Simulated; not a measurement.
## Charge state 0 of In_i (4-fold void) in In2O3 (R-3c)

One charge state (0) of a self-interstitial in In2O3 (R-3c), run in a cell of 80 host atoms with 1 In put in.

Main program and level: unnamed code; plane-wave PAW DFT, r2SCAN; relaxation and single points of a defect supercell.

**1. Set-up**

The cell holds 81 atoms: 33 In and 48 O. Cell: a = 11.607 Å, b = 11.607 Å, c = 11.607 Å, α = 56.7°, β = 56.7°, γ = 56.7°. It derives from In2O3 (space group R-3c). Nearest the centre at fractional (0.233, 0.310, 0.176): In81 at 0.00 Å, O9 at 1.93 Å, O5 at 1.93 Å, O6 at 1.93 Å, In3 at 1.93 Å, In1 at 2.49 Å, In24 at 2.53 Å, In12 at 2.69 Å.

Coordinates:

```xyz
81
Lattice="5.5087 3.1804 9.7090 -5.5087 3.1804 9.7090 0.0000 -6.3609 9.7090" Properties=species:S:1:pos:R:3 pbc="T T T"
In    0.0000    0.0000    9.3634
In    0.0000    0.0000   12.4819
In    0.0000    0.0000    5.2001
In    0.0000    0.0000    2.0816
O    -1.9374   -0.1753    6.0681
O     0.8169    1.7655    6.0681
O     1.1205   -1.5902    6.0681
O     1.9374    0.1753    8.4954
O    -1.1205    1.5902    8.4954
O    -0.8169   -1.7655    8.4954
In    0.0000   -3.1804   14.2179
In    0.0000   -3.1804   17.3364
In    0.0000   -3.1804   10.0546
In    0.0000   -3.1804    6.9361
O    -1.9374   -3.3557   10.9226
O     0.8169   -1.4149   10.9226
O     1.1205   -4.7707   10.9226
O     1.9374   -3.0052   13.3499
O    -1.1205   -1.5902   13.3499
O    -0.8169   -4.9460   13.3499
In   -2.7543    1.5902   14.2179
In   -2.7543    1.5902   17.3364
In   -2.7543    1.5902   10.0546
In   -2.7543    1.5902    6.9361
O    -4.6918    1.4149   10.9226
O    -1.9374    3.3557   10.9226
O    -1.6338    0.0000   10.9226
O    -0.8169    1.7655   13.3499
O    -3.8749    3.1804   13.3499
O    -3.5713   -0.1753   13.3499
In   -2.7543   -1.5902   19.0724
In   -2.7543   -1.5902   22.1909
In   -2.7543   -1.5902   14.9091
In   -2.7543   -1.5902   11.7906
O    -4.6918   -1.7655   15.7771
O    -1.9374    0.1753   15.7771
O    -1.6338   -3.1804   15.7771
O    -0.8169   -1.4149   18.2044
O    -3.8749    0.0000   18.2044
O    -3.5713   -3.3557   18.2044
In    2.7543    1.5902   14.2179
In    2.7543    1.5902   17.3364
In    2.7543    1.5902   10.0546
In    2.7543    1.5902    6.9361
O     0.8169    1.4149   10.9226
O     3.5713    3.3557   10.9226
O     3.8749    0.0000   10.9226
O     4.6918    1.7655   13.3499
O     1.6338    3.1804   13.3499
O     1.9374   -0.1753   13.3499
In    2.7543   -1.5902   19.0724
In    2.7543   -1.5902   22.1909
In    2.7543   -1.5902   14.9091
In    2.7543   -1.5902   11.7906
O     0.8169   -1.7655   15.7771
O     3.5713    0.1753   15.7771
O     3.8749   -3.1804   15.7771
O     4.6918   -1.4149   18.2044
O     1.6338    0.0000   18.2044
O     1.9374   -3.3557   18.2044
In    0.0000    3.1804   19.0724
In    0.0000    3.1804   22.1909
In    0.0000    3.1804   14.9091
In    0.0000    3.1804   11.7906
O    -1.9374    3.0052   15.7771
O     0.8169    4.9460   15.7771
O     1.1205    1.5902   15.7771
O     1.9374    3.3557   18.2044
O    -1.1205    4.7707   18.2044
O    -0.8169    1.4149   18.2044
In    0.0000    0.0000   23.9269
In    0.0000    0.0000   27.0454
In    0.0000    0.0000   19.7636
In    0.0000    0.0000   16.6451
O    -1.9374   -0.1753   20.6316
O     0.8169    1.7655   20.6316
O     1.1205   -1.5902   20.6316
O     1.9374    0.1753   23.0589
O    -1.1205    1.5902   23.0589
O    -0.8169   -1.7655   23.0589
In   -0.4264    0.6048    6.9855
```

Known beforehand: the electronic dielectric constant, (5.22, 5.22, 4.98), and the static one, (12.14, 12.14, 15.15), computed on the host (DFPT, PBEsol, on the r2SCAN cell), and a cell off the functional's own equilibrium shifts the ionic part.

The cell's shortest repeat is 11.0 Å.

The run is spin-polarised, with the moment locked to 1 μB.

**2. Geometry, r2SCAN**

Each atom starts 0.05 Å or so off its site in a random direction. Forces are taken at one point at (¼, ¼, ¼). The electron count is odd, so at least one spin is unpaired; this run locks the moment at 1 μB.

File q0_M1.relax/input.yaml:

```yaml
crystal:
  lattice:
    - [2.75434774, 1.59022343, 4.85449674]
    - [-2.75434774, 1.59022343, 4.85449674]
    - [0.0, -3.1804468, 4.85449676]
  atoms:
    - { symbol: In, position: [0.64293421, 0.64293421, 0.64293421] }
    - { symbol: In, position: [0.85706579, 0.85706579, 0.85706579] }
    - { symbol: In, position: [0.35706579, 0.35706579, 0.35706579] }
    - { symbol: In, position: [0.14293421, 0.14293421, 0.14293421] }
    - { symbol: O, position: [0.04658888, 0.75, 0.45341112] }
    - { symbol: O, position: [0.75, 0.45341112, 0.04658888] }
    - { symbol: O, position: [0.45341112, 0.04658888, 0.75] }
    - { symbol: O, position: [0.95341112, 0.25, 0.54658888] }
    - { symbol: O, position: [0.54658888, 0.95341112, 0.25] }
    - { symbol: O, position: [0.25, 0.54658888, 0.95341112] }
  supercell: [2, 2, 2]
  defects:
    - { interstitial: { symbol: In, position: [0.232823, 0.310221, 0.176441] } }
basis:
  ecutwfc: 500
  xc_grid: 2
hamiltonian:
  xc: r2scan
  pseudopotentials: { kind: paw, paw: { folder: soft_1 } }
kpoints:
  mp_grid: { grid: [1, 1, 1], shift: [0.25, 0.25, 0.25] }
magnetization:
  spin_polarized: true
  initial_magnetization: 1
  spin_locking: { lock_magnetization: hard }
scf:
  occupations: { method: fixed }
  max_iter: 100
output:
  forces: true
  charged_corrections:
    epsilon: [5.22, 5.22, 4.98]
    static_epsilon: [12.14, 12.14, 15.15]
relax:
  f_tol: 0.02
  max_steps: 80
  random_displacement: { amplitude: 0.05, seed: 7373 }
checkpoint:
  write: "../q0_M1.relax.run"
  compress: false
  write_wavefunctions: true
  write_every: 100000
```

Run with:

```console
$ dft run input.yaml --threads 4 --pin off --max-ram 15073MiB --backend cpu --events-out ev --progress --plain --runs-dir out
```

Numbers of over 12 decimals in the logs are rounded to 6 here.

Output:

```text
[... repeated set-up lines and file paths are left out, and long positions are rounded to six places ...]
Warning: This run holds its total moment fixed (magnetization.spin_locking.lock_magnetization: hard) and mixes its density by anderson or broyden (scf.mixing.algorithm, typed or taken by auto). [...]
Engine: dft, aarch64-unknown-linux-gnu
Pseudopotentials: kind: paw
Pseudopotential: In, paw, valence charge 13, recommended cutoff 500 eV (meta_gga), soft_1/In.paw
Pseudopotential: O, paw, valence charge 6, recommended cutoff 500 eV (meta_gga), soft_1/O.paw
Functional definition: r2SCAN
  parameter k0 = 0.174
  parameter k1 = 0.065
  parameter a1 = 4.9479
  exchange = r2scan_x(k0 = k0, k1 = k1, a1 = a1)
  correlation = r2scan_c
Crystal: 81 atoms, lattice volume = 1020.616 Å³
Basis set: ecut = 500 eV, 25859 PW (Γ), exchange–correlation on 180×180×180 points (8 copies of the dense FFT grid, shifted against one another)
Bands: 440, of which v1, the nominal top of the filled ones, is band 359 counted from 1 (358 counted from 0)
Symmetry: 1 space group operations
k-points: 1
Non-local potential: In, projectors of the file, l = 0: 2, l = 1: 2, l = 2: 2, l = 3: 1
Non-local potential: O, projectors of the file, l = 0: 2, l = 1: 2, l = 2: 1
PAW form: soft (Blöchl's): semilocal exchange-correlation on the pseudo side does not see the compensation charge
PAW frozen core: In, regenerated for the run's functional (the file was generated under x = pbe(κ = 0.804, μ = 0.219515), c = pbe(β = 0.066725))
PAW frozen core: O, regenerated for the run's functional (the file was generated under x = pbe(κ = 0.804, μ = 0.219515), c = pbe(β = 0.066725))
PAW one-centre angular grid: In, 590 points (default); XC on 160 Gauss nodes
PAW one-centre angular grid: O, 302 points (default); XC on 160 Gauss nodes
Initial density: superposition of atomic densities (chi_scale 0.1, normalization cell, long waves kept (reshape's long-wave potential 0.39 eV rms))
Starting moments: Σ|m| = 1 μB on 81 of 81 sites
Initial wavefunctions: pseudopotential atomic-orbital guess
Functional: x = r2scan, c = r2scan; τ floored in thin density (d = 2e-4 eV/Å³)
SCF iter   1: F=—  HF=-212497.344438 eV  |F-HF|=—  |Δ(HF+E_count)|=         —  Δρ=3.71e-2 (↑3.63e-2 ↓3.71e-2)  dr2=4.40e1  dr2_τ=9.93e-1  dr2_m=1.32e-2  M=1.000 μB ∫|m|=1.010 μB  β_m=1.20  ethr=3.10e-3  ⟨swp⟩=5.0  Hψ=3026  notcnv=0  defer=158
preconditioner: auto → Resta (q_TF=auto, 2.572 Å⁻¹)  ε∞=4.0  [insulator: Δε(μ)=0.637 eV  Ē_g=17.941 eV  n_scr=294 (ndim 8)  ℏωp=31.1 eV  f_vac=0.000  ε∞_Penn≈4.0]
spin=Collinear: Resta preconditioning applied to the charge; magnetization (m = ρ↑ − ρ↓) channel mixes plain (no charge-response kernel on spin).
SCF iter   2: F=—  HF=-212493.842931 eV  |F-HF|=—  |Δ(HF+E_count)|=    3.50e0  Δρ=2.58e-2 (↑2.58e-2 ↓2.56e-2)  dr2=2.06e1  dr2_τ=1.11e-1  dr2_m=1.43e-3  M=1.000 μB ∫|m|=1.061 μB  β_m=1.20  ethr=3.10e-3  ⟨swp⟩=2.0  Hψ=964  notcnv=0  defer=157  κ⁻¹=1.0e0(r=1)
SCF iter   3: F=—  HF=-212491.584206 eV  |F-HF|=—  |Δ(HF+E_count)|=    2.26e0  Δρ=9.10e-3 (↑8.94e-3 ↓9.10e-3)  dr2=2.07e0  dr2_τ=2.99e-2  dr2_m=1.24e-3  M=1.000 μB ∫|m|=1.136 μB  β_m=1.20  ethr=2.87e-3  ⟨swp⟩=3.0  Hψ=1360  notcnv=0  defer=159  κ⁻¹=6.9e-2(r=2)
SCF iter   4: F=—  HF=-212491.423504 eV  |F-HF|=—  |Δ(HF+E_count)|=   1.61e-1  Δρ=4.52e-3 (↑4.52e-3 ↓4.49e-3)  dr2=4.83e-1  dr2_τ=1.00e-2  dr2_m=2.62e-4  M=1.000 μB ∫|m|=1.138 μB  β_m=1.20  ethr=2.89e-4  ⟨swp⟩=3.0  Hψ=1671  notcnv=0  defer=159  κ⁻¹=9.8e-3(r=3)
SCF iter   5: F=—  HF=-212491.486327 eV  |F-HF|=—  |Δ(HF+E_count)|=   6.28e-2  Δρ=1.54e-3 (↑1.54e-3 ↓1.44e-3)  dr2=6.80e-2  dr2_τ=9.14e-4  dr2_m=2.17e-4  M=1.000 μB ∫|m|=1.133 μB  β_m=1.20  ethr=6.73e-5  ⟨swp⟩=2.0  Hψ=1350  notcnv=0  defer=159  κ⁻¹=8.7e-4(r=4)
SCF iter   6: F=—  HF=-212491.514928 eV  |F-HF|=—  |Δ(HF+E_count)|=   2.86e-2  Δρ=7.44e-4 (↑6.46e-4 ↓7.44e-4)  dr2=1.29e-2  dr2_τ=1.56e-4  dr2_m=1.71e-4  M=1.000 μB ∫|m|=1.141 μB  β_m=1.20  ethr=9.49e-6  ⟨swp⟩=2.0  Hψ=1445  notcnv=0  defer=159  κ⁻¹=2.9e-4(r=5)
SCF iter   7: F=—  HF=-212491.518013 eV  |F-HF|=—  |Δ(HF+E_count)|=   3.09e-3  Δρ=3.85e-4 (↑3.85e-4 ↓3.59e-4)  dr2=3.69e-3  dr2_τ=5.12e-5  dr2_m=3.38e-5  M=1.000 μB ∫|m|=1.139 μB  β_m=1.20  ethr=1.80e-6  ⟨swp⟩=2.0  Hψ=1015  notcnv=0  defer=159  κ⁻¹=9.4e-5(r=6)
SCF iter   8: F=—  HF=-212491.519189 eV  |F-HF|=—  |Δ(HF+E_count)|=   1.18e-3  Δρ=1.31e-4 (↑1.31e-4 ↓1.28e-4)  dr2=5.94e-4  dr2_τ=7.93e-6  dr2_m=4.56e-6  M=1.000 μB ∫|m|=1.138 μB  β_m=1.20  ethr=5.15e-7  ⟨swp⟩=2.0  Hψ=1549  notcnv=0  defer=156  κ⁻¹=1.7e-5(r=7)
SCF iter   9: F=—  HF=-212491.519362 eV  |F-HF|=—  |Δ(HF+E_count)|=   1.73e-4  Δρ=5.81e-5 (↑5.55e-5 ↓5.81e-5)  dr2=1.07e-4  dr2_τ=1.57e-6  dr2_m=4.08e-7  M=1.000 μB ∫|m|=1.139 μB  β_m=1.20  ethr=8.29e-8  ⟨swp⟩=2.0  Hψ=1347  notcnv=0  defer=159  κ⁻¹=3.4e-6(r=8)
SCF iter  10: F=—  HF=-212491.519457 eV  |F-HF|=—  |Δ(HF+E_count)|=   9.54e-5  Δρ=2.71e-5 (↑2.71e-5 ↓2.65e-5)  dr2=1.79e-5  dr2_τ=4.35e-7  dr2_m=1.59e-7  M=1.000 μB ∫|m|=1.138 μB  β_m=1.20  ethr=1.50e-8  ⟨swp⟩=2.0  Hψ=1443  notcnv=0  defer=159  κ⁻¹=5.8e-7(r=8)
SCF iter  11: F=-212491.519452 eV  HF=-212491.519454 eV  |F-HF|=1.92e-6  |Δ(HF+E_count)|=   2.94e-6  Δρ=1.46e-5 (↑1.46e-5 ↓1.44e-5)  dr2=5.40e-6  dr2_τ=1.20e-7  dr2_m=2.84e-8  M=1.000 μB ∫|m|=1.138 μB  ethr=1.39e-9  ⟨swp⟩=3.0  Hψ=2322  notcnv=0
SCF 1 converged in 11 iterations: F = -212491.519452 eV  dr2 = 5.40e-6
  greatest PAW one-centre occupation: 0.991 electrons in one spin orbital (limit 2), on the In atom at site 2 (counted from 0), in its partial waves of l = 2
relax step   1: F+E_penalty+E_count = -212491.51945219 eV  Δ(F+E_penalty+E_count) = +0.000e0 eV  max|allowed force component| = 1.880e1 eV/Å  Δτ_max = 0.0000 Å  (11 SCF iters, dr2 threshold 1.00e-5 eV, accepted)
[... the SCF cycles and remarks between the steps are left out from here to the last step ...]
relax step   2: F+E_penalty+E_count = -212496.72822719 eV  Δ(F+E_penalty+E_count) = -5.209e0 eV  max|allowed force component| = 5.353e0 eV/Å  Δτ_max = 0.1950 Å  (8 SCF iters, dr2 threshold 1.00e-4 eV, accepted)
relax step   3: F+E_penalty+E_count = -212499.96046200 eV  Δ(F+E_penalty+E_count) = -3.232e0 eV  max|allowed force component| = 1.910e0 eV/Å  Δτ_max = 0.1924 Å  (10 SCF iters, dr2 threshold 1.00e-4 eV, accepted)
relax step   4: F+E_penalty+E_count = -212500.71371913 eV  Δ(F+E_penalty+E_count) = -7.533e-1 eV  max|allowed force component| = 9.981e-1 eV/Å  Δτ_max = 0.2000 Å  (8 SCF iters, dr2 threshold 1.00e-4 eV, accepted)
relax step   5: F+E_penalty+E_count = -212501.23529638 eV  Δ(F+E_penalty+E_count) = -5.216e-1 eV  max|allowed force component| = 5.021e-1 eV/Å  Δτ_max = 0.1960 Å  (8 SCF iters, dr2 threshold 1.00e-4 eV, accepted)
relax step   6: F+E_penalty+E_count = -212501.51097669 eV  Δ(F+E_penalty+E_count) = -2.757e-1 eV  max|allowed force component| = 1.009e-1 eV/Å  Δτ_max = 0.1754 Å  (8 SCF iters, dr2 threshold 6.38e-5 eV, accepted)
relax step   7: F+E_penalty+E_count = -212501.51692693 eV  Δ(F+E_penalty+E_count) = -5.950e-3 eV  max|allowed force component| = 1.144e-2 eV/Å  Δτ_max = 0.0105 Å  (7 SCF iters, dr2 threshold 6.37e-7 eV, accepted)
iter 1 solved again at ethr=4.08e-11 eV; its pass at ethr=3.10e-3 eV (dr2=2.92e-7 eV) is discarded
SCF iter   1: F=—  HF=-212501.516926 eV  |F-HF|=—  |Δ(HF+E_count)|=         —  Δρ=4.07e-6 (↑4.06e-6 ↓4.07e-6)  dr2=2.91e-7  dr2_τ=8.68e-9  dr2_m=3.72e-9  M=1.000 μB ∫|m|=1.072 μB  β_m=1.20  ethr=4.08e-11  ⟨swp⟩=1.0  Hψ=2216  notcnv=0  defer=146
SCF iter   2: F=—  HF=-212501.516927 eV  |F-HF|=—  |Δ(HF+E_count)|=   4.31e-7  Δρ=3.04e-6 (↑3.04e-6 ↓3.04e-6)  dr2=1.77e-7  dr2_τ=4.50e-9  dr2_m=1.31e-10  M=1.000 μB ∫|m|=1.072 μB  β_m=1.20  ethr=4.06e-11  ⟨swp⟩=1.0  Hψ=734  notcnv=0  defer=146  κ⁻¹=1.0e0(r=1)
SCF iter   3: F=—  HF=-212501.516927 eV  |F-HF|=—  |Δ(HF+E_count)|=   4.73e-7  Δρ=1.08e-6 (↑1.08e-6 ↓1.08e-6)  dr2=3.29e-8  dr2_τ=4.09e-10  dr2_m=7.90e-10  M=1.000 μB ∫|m|=1.072 μB  β_m=1.20  ethr=1.39e-11  ⟨swp⟩=2.0  Hψ=2333  notcnv=0  κ⁻¹=7.9e-2(r=2)
SCF iter   4: F=-212501.516927 eV  HF=-212501.516927 eV  |F-HF|=3.49e-9  |Δ(HF+E_count)|=   1.83e-8  Δρ=5.30e-7 (↑5.29e-7 ↓5.30e-7)  dr2=9.28e-9  dr2_τ=7.14e-11  dr2_m=7.08e-11  M=1.000 μB ∫|m|=1.072 μB  ethr=4.58e-12  ⟨swp⟩=3.0  Hψ=1896  notcnv=0
SCF 8 converged in 4 iterations: F = -212501.516927 eV  dr2 = 9.28e-9
relax step   8: F+E_penalty+E_count = -212501.51692703 eV  Δ(F+E_penalty+E_count) = -9.939e-8 eV  max|allowed force component| = 1.144e-2 eV/Å  Δτ_max = 0.0000 Å  (4 SCF iters, accepted)
NSCF: frozen V_eff on 1 k-points
the band table was solved once a step of the walk had ended and its energy, with any forces and stress, was formed, with the checks that follow a solve (3368 applications of the Hamiltonian). They found nothing against the state; [...]
iter 1 solved again at ethr=1.26e-12 eV; its pass at ethr=3.10e-3 eV (dr2=9.04e-9 eV) is discarded
SCF iter   1: F=—  HF=-212501.516927 eV  |F-HF|=—  |Δ(HF+E_count)|=         —  Δρ=5.28e-7 (↑5.28e-7 ↓5.28e-7)  dr2=9.25e-9  dr2_τ=7.11e-11  dr2_m=7.03e-11  M=1.000 μB ∫|m|=1.072 μB  β_m=1.20  ethr=1.26e-12  ⟨swp⟩=2.0  Hψ=3157  notcnv=0
SCF iter   2: F=-212501.516927 eV  HF=-212501.516927 eV  |F-HF|=2.82e-9  |Δ(HF+E_count)|=   2.18e-9  Δρ=3.63e-7 (↑3.63e-7 ↓3.63e-7)  dr2=4.77e-9  dr2_τ=3.60e-11  dr2_m=2.59e-12  M=1.000 μB ∫|m|=1.072 μB  ethr=1.26e-12  ⟨swp⟩=2.0  Hψ=1586  notcnv=0
SCF 9 converged in 2 iterations: F = -212501.516927 eV  dr2 = 4.77e-9
NSCF: frozen V_eff on 1 k-points
the band table was solved once a step of the walk had ended and its energy, with any forces and stress, was formed, with the checks that follow a solve (2407 applications of the Hamiltonian). They found nothing against the state; [...]
SCF converged after 2 iterations
Stability not checked: this state was not tested for a lower state beside it, because the mixer in use, unlike msr1, does not test its closes by its own steps (another_mixer; see scf.mixing.algorithm and scf.lower_state_search)
Magnetization: 1.0000 μB (359.0000 up, 358.0000 down)
Absolute magnetization: 1.0593 μB (∫|ρ↑−ρ↓|, with the PAW one-centre terms)
Spin contamination: 0.0002 ħ² per cell (⟨S²⟩ above its minimum at these occupations)
Per-site moments (μB) at R_I (Å): [(0.00362078, 0.863806), (0.0052489, 0.857602), (0.00363619, 0.863794), [... 78 left out ...]
Free energy (F): -212501.516927 eV
Harris-Foulkes:  -212501.516927 eV  (|F-HF|=2.82e-9)
Internal energy: -212501.516927 eV  (E = F + TS)
E sigma→0 (E₀):  -212501.516927 eV
Fermi energy:    12.707907 (↑ 12.707907, ↓ 10.915312) eV
--- Per-component energies (eV) ---
  E_band       = 1.035643
  E_kinetic    = 15456.568361
  E_local      = -45466.318627  (includes V_loc(G=0)·N_el)
  E_nonlocal   = 13387.114712
  E_hartree    = 17963.739400
  E_xc         = -7715.137958
  E_vxc        = -7970.173072  (∫ρ·V_xc dr)
  E_paw        = -147840.769319  (= ΣΔE_a)
  E_vpaw       = -11846.940816  (= ΣTr[D̂ρ^β])
  E_aug_tail   = 0.009164  (compensation charges beyond the density's cutoff)
  E_vtau       = 513.298119  (kinetic-family band-sum trace: ∫τ·v_τ [+ j·A + Jᵃ·Aᵃ] dr)
  E_ewald      = -58317.052621
  E_core_change = 30.329962  (= ΣΔE_core)
  E_smearing   = -0.000000  (= −TS)
  E_closure    = -0.000000  (closes the sum)
  Σ components = -212501.516927   (vs F -212501.516927, Δ=0.00e0)
--- Forces (eV/Å), atoms counted from 1 ---
  atom   1  In    -0.00110885     0.00045508    -0.00177383
  atom   2  In    -0.00048882     0.00305863    -0.00056764
  atom   3  In    -0.00060073     0.00049616     0.00496188
  [... 1 atom left out ...]
  atom   5  O     -0.00513845    -0.00351543    -0.00706146
  atom   6  O     -0.00186363     0.01015388    -0.00430249
  [... 1 atom left out ...]
  atom   8  O      0.01143913     0.00438529     0.00451377
  atom   9  O     -0.00939262     0.00253106     0.00345089
  atom  10  O     -0.00127189    -0.00961622     0.00488556
  [... 1 atom left out ...]
  atom  12  In     0.00166945     0.00458862    -0.00587981
  [... 11 atoms left out ...]
  atom  24  In    -0.00261640     0.00337758     0.00549012
  [... 56 atoms left out ...]
  atom  81  In     0.00136663    -0.00109359     0.00061472
  max |Σ_I F_I| component: 7.66e-4 eV/Å
--- Band table (eV) ---
  k-point 0 ↑: bands = ["-9.8069", "-9.5113", "-9.4041", "-9.3376", [... 432 left out ...] "20.1345", "20.1350", "20.2699", "20.2703"]
  k-point 0 ↓: bands = ["-9.7848", "-9.4897", "-9.3855", "-9.3160", [... 432 left out ...] "20.1636", "20.1641", "20.2993", "20.2996"]
--- Relaxed structure (8 steps of the walk, 8 accepted, 0 SCFs on fresh bases) ---
  F+E_penalty+E_count = -212501.51692703 eV   max|allowed force component| = 1.144e-2 eV/Å
  atoms:
    - { symbol: In, position: [0.341126, 0.341888, 0.339775] }
    - { symbol: In, position: [0.439970, 0.440761, 0.438777] }
    - { symbol: In, position: [0.158595, 0.159268, 0.157311] }
    [... 1 atom left out ...]
    - { symbol: O, position: [0.040595, 0.364079, 0.215711] }
    - { symbol: O, position: [0.363236, 0.217764, 0.039292] }
    [... 1 atom left out ...]
    - { symbol: O, position: [0.459017, 0.137297, 0.281289] }
    - { symbol: O, position: [0.282747, 0.459877, 0.135061] }
    - { symbol: O, position: [0.136491, 0.283458, 0.457690] }
    [... 1 atom left out ...]
    - { symbol: In, position: [0.431590, 0.435891, 0.921401] }
    [... 11 atoms left out ...]
    - { symbol: In, position: [0.064625, 0.577738, 0.066804] }
    [... 56 atoms left out ...]
    - { symbol: In, position: [0.249826, 0.250726, 0.248425] }
```

It took 13 min on 4 threads of Arm Neoverse V2, shared host; peak memory 6.7 GiB; 53 min of CPU time.

The steps of the relaxation:

```
step  energy less that of the first step (eV)  largest force component (eV/Å)
   1                                   0.0000                         18.7992
   2                                  -5.2088                          5.3532
   3                                  -8.4410                          1.9102
   4                                  -9.1943                          0.9981
   5                                  -9.7158                          0.5021
   6                                  -9.9915                          0.1009
   7                                  -9.9975                          0.0114
   8                                  -9.9975                          0.0114
```

The atoms that moved most (Å, from the sites as typed, ahead of the random displacement, the mean shift of all atoms taken out):

```
atom      dx      dy      dz  length
In81   0.421  -0.597   0.293   0.786
 In3  -0.005   0.007  -0.580   0.581
 In1  -0.005   0.007   0.573   0.573
 In4  -0.005   0.008  -0.343   0.343
 In2  -0.005   0.006   0.335   0.336
 O48  -0.132   0.007  -0.243   0.277
 O20   0.058   0.116  -0.243   0.276
 O27  -0.068   0.117   0.236   0.272
```

The largest force component ends at 0.0114 eV/Å, within the tolerance of 0.02 eV/Å. The energy fell by 10.00 eV, counted from the randomly displaced start.

Neighbours of In81 at the end:

```
atom  distance (Å)
  O5         2.174
  O6         2.174
  O9         2.174
  O8         2.174
 O10         2.174
  O7         2.175
 In3         2.658
 In1         2.658
```

(Part 1 of 2 ends here.)

[Logs are printed without paths, hosts, clocks, repeated set-up lines and the standing remarks that a program may print on its own settings, such as how far it seeks lower states.]

[Hosts, paths, dates, database ids (printed as entryN), source tags and the programs' standing remarks are cut or masked in the printed files.]

[A defect's name tells the site on which it was built; relaxed atoms can leave that site.]

[For some hosts the program warned that the k-mesh of the response run may be too coarse for force constants and the static dielectric constant; such warnings are not shown here.]
